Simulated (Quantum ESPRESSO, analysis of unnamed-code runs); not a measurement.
# MgF2 (P4_2/mnm), nudged elastic band: V_F hop (2.8 Å) (q = 0) (Quantum ESPRESSO), part 2 of 3

Aim: the barrier of one jump in MgF2 (P4_2/mnm) at charge 0: V_F hop (2.8 Å). The model is a cell of 72 host atoms with 1 F taken out; F is the atom that moves.

Quantum ESPRESSO 7.5; Quantum ESPRESSO plane-wave DFT, PBEsol, GBRV 1.5 PBEsol potentials; nudged elastic band between two relaxed defect structures.

So far: Starting point; Relaxation of the start point, charge 0.

**3. Relaxation of the end point, charge 0**

Level of this step: Quantum ESPRESSO plane-wave DFT, PBEsol, GBRV 1.5 PBEsol potentials; relaxation of all atoms of a defect supercell (Quantum ESPRESSO).

The end point is relaxed in the same cell and settings, so that the two energies compare. Atoms more than 3.2 Å from the middle of the hop start where the first relaxation left them, the nearer ones on or close to their ideal places, with small random displacements.

pw.in

```
&CONTROL
  calculation = 'relax'
  prefix = 'pwscf'
  outdir = './tmp'
  pseudo_dir = './pseudo'
  tprnfor = .true.
  disk_io = 'low'
  nstep = 70
  forc_conv_thr = 0.00078
  etot_conv_thr = 0.0001
/
&SYSTEM
  ibrav = 0
  nat = 71
  ntyp = 2
  ecutwfc = 36
  ecutrho = 288
  nbnd = 289
  occupations = 'fixed'
  nspin = 2
  starting_magnetization(1) = 0.05
  starting_magnetization(2) = 0.0714
  tot_magnetization = 1
  nosym = .true.
/
&ELECTRONS
  conv_thr = 7d-08
  electron_maxstep = 100
  mixing_beta = 0.3
/
&IONS
  ion_dynamics = 'bfgs'
/
ATOMIC_SPECIES
Mg    24.3050 mg_pbesol_v1.4.uspp.F.UPF
F     18.9984 f_pbesol_v1.4.uspp.F.UPF
CELL_PARAMETERS angstrom
   9.1949209707    0.0000000000    0.0000000000
   0.0000000000    9.1949209707    0.0000000000
   0.0000000000    0.0000000000    9.1306547925
ATOMIC_POSITIONS crystal
Mg     0.2484067100    0.2498442104    0.1664428584
Mg    -0.0000000537   -0.0005015006   -0.0010733989
[... 12 atom lines left out ...]
F      0.3478523217    0.3493752142    0.6667833743
[... 9 atom lines left out ...]
Mg     0.2502323828    0.7499961400    0.5010699107
[... 6 atom lines left out ...]
F      0.3494365418    0.8486629511    0.6660525345
F      0.4006026836    0.5984925061    0.8340103029
[... 13 atom lines left out ...]
F      0.5976565238    0.4019704898    0.4996360725
[... 5 atom lines left out ...]
F      0.5989577450    0.4013681959    0.8323243640
[... 6 atom lines left out ...]
Mg     0.7496976097    0.7497362367    0.4989820594
Mg     0.4990534702    0.5005207158    0.3332070859
[... 2 atom lines left out ...]
F      0.6510886133    0.6524589135    0.3335397921
F      0.5977804638    0.9008703883    0.5005103889
[... 1 atom line left out ...]
Mg     0.5004279767    0.5009613604    0.6663901393
[... 2 atom lines left out ...]
F      0.4015634492    0.5974847090    0.4997565564
F      0.5996481396    0.9013030882    0.8341660608
K_POINTS gamma
```

Run with:

```console
> OMP_NUM_THREADS=1 mpirun -n 4 pw.x -in pw.in > pw.out
```

The program printed:

```text
[shortened: banners, details of potentials and solvers, and blank lines are left out]
[banner, memory and clock lines left out]
     gamma-point specific algorithms are used
     Message from routine setup:
     the system is metallic, specify occupations
     one sub-group per band group will be used
     bravais-lattice index     =            0
     lattice parameter (alat)  =      17.3759  a.u.
     unit-cell volume          =    5209.4818 (a.u.)^3
     number of atoms/cell      =           71
     number of atomic types    =            2
     number of electrons       =       569.00 (up: 285.00, down: 284.00)
     number of Kohn-Sham states=          289
     kinetic-energy cutoff     =      36.0000  Ry
     charge density cutoff     =     288.0000  Ry
     scf convergence threshold =      7.0E-08
     mixing beta               =       0.3000
     number of iterations used =            8  plain     mixing
     energy convergence thresh.=      1.0E-04
     force convergence thresh. =      7.8E-04
     Exchange-correlation= SLA  PW   PSX  PSC
                           (   1   4  10   8   0   0   0)
     nstep                     =           70
     crystal axes: (cart. coord. in units of alat)
               a(1) = (   1.000000   0.000000   0.000000 )
               a(2) = (   0.000000   1.000000   0.000000 )
               a(3) = (   0.000000   0.000000   0.993011 )
     PseudoPot. # 1 for Mg read from file:
     mg_pbesol_v1.4.uspp.F.UPF
     Pseudo is Ultrasoft, Zval = 10.0
[...]
PseudoPot. # 2 for F  read from file:
     f_pbesol_v1.4.uspp.F.UPF
     Pseudo is Ultrasoft, Zval =  7.0
     atomic species   valence    mass     pseudopotential
     Mg               10.00    24.30500     Mg( 1.00)
     F                 7.00    18.99840     F ( 1.00)
     Starting magnetic structure
     atomic species   magnetization
     Mg              0.050
     F               0.071
     No symmetry found
     site n.     atom                  positions (alat units)
         1        Mg     tau(   1) = (   0.2484067   0.2498442   0.1652795  )
         2        Mg     tau(   2) = (  -0.0000001  -0.0005015  -0.0010659  )
         3        F      tau(   3) = (   0.3476931   0.3477447  -0.0006149  )
         4        F      tau(   4) = (   0.4002008   0.0988562   0.1657676  )
         5        F      tau(   5) = (   0.1511464   0.1507363  -0.0007500  )
         6        F      tau(   6) = (   0.0975229   0.4008154   0.1655210  )
         7        Mg     tau(   7) = (   0.2489597   0.2506636   0.4967722  )
         8        Mg     tau(   8) = (   0.0008330  -0.0007636   0.3316095  )
[...]
number of k points=     1
                       cart. coord. in units 2pi/alat
        k(    1) = (   0.0000000   0.0000000   0.0000000), wk =   1.0000000
     Dense  grid:   214989 G-vectors     FFT dimensions: (  96,  96,  96)
     Smooth grid:    75957 G-vectors     FFT dimensions: (  72,  72,  72)
     Generating pointlists ...
     new r_m :   0.0877 (alat units)  1.5234 (a.u.) for type    1
     new r_m :   0.0877 (alat units)  1.5234 (a.u.) for type    2
     starting charge     561.7945, renormalised to     569.0000
     Self-consistent Calculation
     iteration #  1     ecut=    36.00 Ry     beta= 0.30
     total energy              =   -5293.03563707 Ry
     estimated scf accuracy    <       5.19044599 Ry
     total magnetization       =     1.00 Bohr mag/cell
     absolute magnetization    =     3.99 Bohr mag/cell
     iteration #  2     ecut=    36.00 Ry     beta= 0.30
     total energy              =   -5293.46480215 Ry
     estimated scf accuracy    <       0.94669361 Ry
     total magnetization       =     1.00 Bohr mag/cell
[...]
c_bands:  2 eigenvalues not converged
[...]
[... 49 further cycles ...]
[...]
iteration #  5     ecut=    36.00 Ry     beta= 0.30
     total energy              =   -5293.61742633 Ry
     estimated scf accuracy    <          3.7E-09 Ry
     total magnetization       =     1.00 Bohr mag/cell
     absolute magnetization    =     1.02 Bohr mag/cell
     iteration #  6     ecut=    36.00 Ry     beta= 0.30
     Magnetic moment per site  (integrated on atomic sphere of radius R)
     atom   1 (R=0.088)  charge=  8.0454  magn=  0.0002
     atom   2 (R=0.088)  charge=  8.0457  magn=  0.0002
     atom   3 (R=0.088)  charge=  6.4730  magn=  0.0003
     atom   4 (R=0.088)  charge=  6.4737  magn=  0.0001
     atom   5 (R=0.088)  charge=  6.4739  magn=  0.0001
     atom   6 (R=0.088)  charge=  6.4741  magn=  0.0001
     atom   7 (R=0.088)  charge=  8.0452  magn=  0.0002
     atom   8 (R=0.088)  charge=  8.0455  magn=  0.0002
[...]
End of self-consistent calculation
 ------ SPIN UP ------------
          k = 0.0000 0.0000 0.0000 (  9503 PWs)   bands (ev):
   -68.3825 -68.3468 -68.3422 -68.2459 -68.2001 -68.1967 -68.1943 -68.1942
   -68.1931 -68.1923 -68.1910 -68.1904 -68.1883 -68.1879 -68.1877 -68.1866
   -68.1864 -68.1861 -68.1842 -68.1825 -68.1822 -68.1785 -68.1756 -68.1702
   -35.3664 -35.3631 -35.3585 -35.3502 -35.3412 -35.3291 -35.3172 -35.3114
   -35.3066 -35.2387 -35.2320 -35.2212 -35.2015 -35.1961 -35.1950 -35.1944
   -35.1934 -35.1908 -35.1904 -35.1901 -35.1888 -35.1884 -35.1872 -35.1869
   -35.1866 -35.1856 -35.1842 -35.1832 -35.1830 -35.1818 -35.1814 -35.1783
   -35.1772 -35.1757 -35.1756 -35.1752 -35.1746 -35.1732 -35.1722 -35.1719
[...]
11.4095
 ------ SPIN DOWN ----------
          k = 0.0000 0.0000 0.0000 (  9503 PWs)   bands (ev):
   -68.3613 -68.3257 -68.3210 -68.2448 -68.1996 -68.1962 -68.1938 -68.1937
   -68.1925 -68.1921 -68.1906 -68.1899 -68.1881 -68.1875 -68.1872 -68.1861
   -68.1859 -68.1859 -68.1836 -68.1820 -68.1819 -68.1783 -68.1753 -68.1693
   -35.3453 -35.3399 -35.3304 -35.3174 -35.3079 -35.3043 -35.2991 -35.2933
   -35.2885 -35.2377 -35.2309 -35.2195 -35.2010 -35.1957 -35.1944 -35.1939
   -35.1931 -35.1903 -35.1899 -35.1894 -35.1882 -35.1879 -35.1869 -35.1862
   -35.1861 -35.1852 -35.1834 -35.1825 -35.1825 -35.1814 -35.1811 -35.1776
   -35.1767 -35.1752 -35.1749 -35.1749 -35.1739 -35.1728 -35.1717 -35.1712
[...]
11.6579
     highest occupied, lowest unoccupied level (ev):     7.2754    8.5624
!    total energy              =   -5293.61742634 Ry
     estimated scf accuracy    <          4.5E-10 Ry
     The total energy is the sum of the following terms:
     one-electron contribution =   -3374.92721509 Ry
     hartree contribution      =    1872.66881654 Ry
     xc contribution           =    -838.31170655 Ry
     ewald contribution        =   -2953.04732123 Ry
     total magnetization       =     1.00 Bohr mag/cell
     absolute magnetization    =     1.02 Bohr mag/cell
     convergence has been achieved in   6 iterations
     Forces acting on atoms (cartesian axes, Ry/au):
     atom    1 type  1   force =     0.00081376    0.00030699    0.00043575
     atom    2 type  1   force =    -0.00071904   -0.00000713    0.00038565
     atom    3 type  2   force =    -0.00000409    0.00037855   -0.00058991
     atom    4 type  2   force =    -0.00033344    0.00024574    0.00012804
     atom    5 type  2   force =     0.00008948    0.00009080   -0.00029604
     atom    6 type  2   force =     0.00031717    0.00001556    0.00023820
     atom    7 type  1   force =     0.00003632   -0.00006141   -0.00021946
     atom    8 type  1   force =     0.00036906   -0.00008241   -0.00052491
[...]
Total force =     0.004795     Total SCF correction =     0.000100
     Energy error            =      4.6E-05 Ry
     Gradient error          =      1.0E-03 Ry/Bohr
     number of scf cycles    =   9
     number of bfgs steps    =   8
     energy             old  =   -5293.6173798870 Ry
     energy             new  =   -5293.6174263395 Ry
     CASE: energy            _new < energy            _old
     new trust radius        =       0.0060537600 bohr
     new conv_thr            =       0.0000000007 Ry
ATOMIC_POSITIONS (crystal)
Mg               0.2498052339        0.2499572189        0.1666226331
Mg               0.0006027545       -0.0000250945        0.0001278887
F                0.3485427517        0.3482991837       -0.0000671253
F                0.4012007601        0.0986204628        0.1667026123
F                0.1516364069        0.1514495907       -0.0001078480
F                0.0982183529        0.4011502691        0.1663622411
Mg               0.2498597085        0.2500638163        0.5000512634
Mg               0.0002196195        0.0000637802        0.3332634267
[...]
Generating pointlists ...
     Self-consistent Calculation
     iteration #  1     ecut=    36.00 Ry     beta= 0.30
     total energy              =   -5293.61746851 Ry
     estimated scf accuracy    <       0.00001717 Ry
     total magnetization       =     1.00 Bohr mag/cell
     absolute magnetization    =     1.02 Bohr mag/cell
     iteration #  2     ecut=    36.00 Ry     beta= 0.30
     total energy              =   -5293.61746605 Ry
     estimated scf accuracy    <       0.00000621 Ry
     total magnetization       =     1.00 Bohr mag/cell
[...]
iteration #  5     ecut=    36.00 Ry     beta= 0.30
     total energy              =   -5293.61746694 Ry
     estimated scf accuracy    <          3.2E-09 Ry
     total magnetization       =     1.00 Bohr mag/cell
     absolute magnetization    =     1.02 Bohr mag/cell
     iteration #  6     ecut=    36.00 Ry     beta= 0.30
     Magnetic moment per site  (integrated on atomic sphere of radius R)
     atom   1 (R=0.088)  charge=  8.0454  magn=  0.0002
     atom   2 (R=0.088)  charge=  8.0456  magn=  0.0002
     atom   3 (R=0.088)  charge=  6.4729  magn=  0.0003
     atom   4 (R=0.088)  charge=  6.4738  magn=  0.0001
     atom   5 (R=0.088)  charge=  6.4739  magn=  0.0001
     atom   6 (R=0.088)  charge=  6.4741  magn=  0.0001
     atom   7 (R=0.088)  charge=  8.0453  magn=  0.0002
     atom   8 (R=0.088)  charge=  8.0456  magn=  0.0002
[...]
End of self-consistent calculation
 ------ SPIN UP ------------
          k = 0.0000 0.0000 0.0000 (  9503 PWs)   bands (ev):
   -68.3853 -68.3459 -68.3446 -68.2457 -68.2006 -68.1964 -68.1961 -68.1943
   -68.1916 -68.1913 -68.1898 -68.1889 -68.1885 -68.1880 -68.1877 -68.1864
   -68.1858 -68.1857 -68.1855 -68.1849 -68.1825 -68.1786 -68.1770 -68.1674
   -35.3691 -35.3659 -35.3613 -35.3503 -35.3423 -35.3295 -35.3182 -35.3105
   -35.3088 -35.2385 -35.2319 -35.2210 -35.2017 -35.1969 -35.1947 -35.1938
   -35.1912 -35.1909 -35.1904 -35.1901 -35.1895 -35.1889 -35.1885 -35.1873
   -35.1872 -35.1857 -35.1834 -35.1831 -35.1819 -35.1817 -35.1814 -35.1792
   -35.1775 -35.1760 -35.1757 -35.1751 -35.1733 -35.1724 -35.1720 -35.1716
[...]
11.4079
 ------ SPIN DOWN ----------
          k = 0.0000 0.0000 0.0000 (  9503 PWs)   bands (ev):
   -68.3641 -68.3247 -68.3233 -68.2447 -68.2001 -68.1959 -68.1957 -68.1939
   -68.1914 -68.1909 -68.1896 -68.1885 -68.1880 -68.1876 -68.1873 -68.1858
   -68.1855 -68.1852 -68.1849 -68.1844 -68.1823 -68.1784 -68.1768 -68.1665
   -35.3481 -35.3426 -35.3330 -35.3177 -35.3073 -35.3062 -35.3001 -35.2924
   -35.2907 -35.2375 -35.2308 -35.2193 -35.2011 -35.1964 -35.1943 -35.1935
   -35.1905 -35.1902 -35.1898 -35.1897 -35.1887 -35.1884 -35.1879 -35.1870
   -35.1866 -35.1853 -35.1829 -35.1825 -35.1814 -35.1813 -35.1809 -35.1785
   -35.1770 -35.1757 -35.1750 -35.1745 -35.1728 -35.1719 -35.1714 -35.1709
[...]
11.6573
     highest occupied, lowest unoccupied level (ev):     7.2731    8.5609
!    total energy              =   -5293.61746695 Ry
     estimated scf accuracy    <          4.6E-10 Ry
     The total energy is the sum of the following terms:
     one-electron contribution =   -3374.86751960 Ry
     hartree contribution      =    1872.63902706 Ry
     xc contribution           =    -838.31093319 Ry
     ewald contribution        =   -2953.07804121 Ry
     total magnetization       =     1.00 Bohr mag/cell
     absolute magnetization    =     1.02 Bohr mag/cell
     convergence has been achieved in   6 iterations
     Forces acting on atoms (cartesian axes, Ry/au):
     atom    1 type  1   force =     0.00044116    0.00043736   -0.00001670
     atom    2 type  1   force =    -0.00073177   -0.00010297    0.00036945
     atom    3 type  2   force =     0.00006991    0.00048539   -0.00061503
     atom    4 type  2   force =    -0.00005490    0.00004094    0.00021952
     atom    5 type  2   force =    -0.00022813   -0.00023340   -0.00015044
     atom    6 type  2   force =     0.00039538   -0.00007140    0.00036554
     atom    7 type  1   force =     0.00016186    0.00017922   -0.00000393
     atom    8 type  1   force =     0.00000754    0.00016057   -0.00005658
[...]
Total force =     0.003993     Total SCF correction =     0.000095
     Energy error            =      4.1E-05 Ry
     Gradient error          =      7.3E-04 Ry/Bohr
     bfgs converged in  10 scf cycles and   9 bfgs steps
     (criteria: energy <  1.0E-04 Ry, force <  7.8E-04 Ry/Bohr)
     End of BFGS Geometry Optimization
     Final energy             =   -5293.6174669508 Ry
Begin final coordinates
ATOMIC_POSITIONS (crystal)
Mg               0.2498052339        0.2499572189        0.1666226331
Mg               0.0006027545       -0.0000250945        0.0001278887
F                0.3485427517        0.3482991837       -0.0000671253
F                0.4012007601        0.0986204628        0.1667026123
F                0.1516364069        0.1514495907       -0.0001078480
F                0.0982183529        0.4011502691        0.1663622411
Mg               0.2498597085        0.2500638163        0.5000512634
Mg               0.0002196195        0.0000637802        0.3332634267
[...]
End final coordinates
```

The steps of the relaxation:

| step | energy less that of the first step (eV) |
| --- | --- |
| 0 | 0.0000 |
| 1 | -0.0178 |
| 2 | -0.0287 |
| 3 | -0.0351 |
| 4 | -0.0363 |
| 5 | -0.0376 |
| 6 | -0.0389 |
| 7 | -0.0395 |
| 8 | -0.0402 |
| 9 | -0.0407 |

The atoms that moved most (Å):

| atom | dx | dy | dz | length |
| --- | --- | --- | --- | --- |
| F68 | -0.021 | -0.018 | -0.010 | 0.029 |
| F50 | 0.011 | -0.021 | -0.004 | 0.024 |
| F33 | 0.018 | 0.006 | -0.011 | 0.022 |
| F27 | -0.017 | 0.003 | -0.010 | 0.020 |
| F28 | -0.017 | 0.003 | -0.007 | 0.018 |
| F64 | 0.000 | -0.008 | -0.016 | 0.018 |
| F12 | 0.008 | 0.015 | 0.005 | 0.018 |
| F32 | -0.016 | 0.005 | 0.006 | 0.018 |

Neighbours of F70 at the end:

| atom | distance (Å) |
| --- | --- |
| Mg25 | 1.972 |
| Mg67 | 1.986 |
| Mg61 | 1.991 |
| F47 | 2.560 |
| F27 | 2.797 |
| F64 | 2.798 |
| F15 | 2.800 |
| F34 | 2.803 |
| F32 | 2.803 |
| F28 | 2.803 |
| F9 | 2.804 |

This step gave:

* total moment: 1.000 μB
* integral of the absolute spin density: 1.016 μB
* highest filled level: 7.273 eV
* lowest empty level: 8.561 eV
* r.m.s. move of the farther half of the atoms: 0.004142 Å
* largest move from the ideal geometry of this structure, a common shift of the far atoms taken out: 0.03135 Å

The relaxation gained 0.041 eV and ended with a largest force component of 0.019 eV/Å. The end lies within 1 meV of the start.

[end of part 2 of 3]

[Logs are printed without paths, hosts, clocks, repeated set-up lines and the standing remarks that a program may print on its own settings, such as how far it seeks lower states.]

[Hosts, paths, dates, database ids (printed as entryN), source tags and the programs' standing remarks are cut or masked in the printed files.]
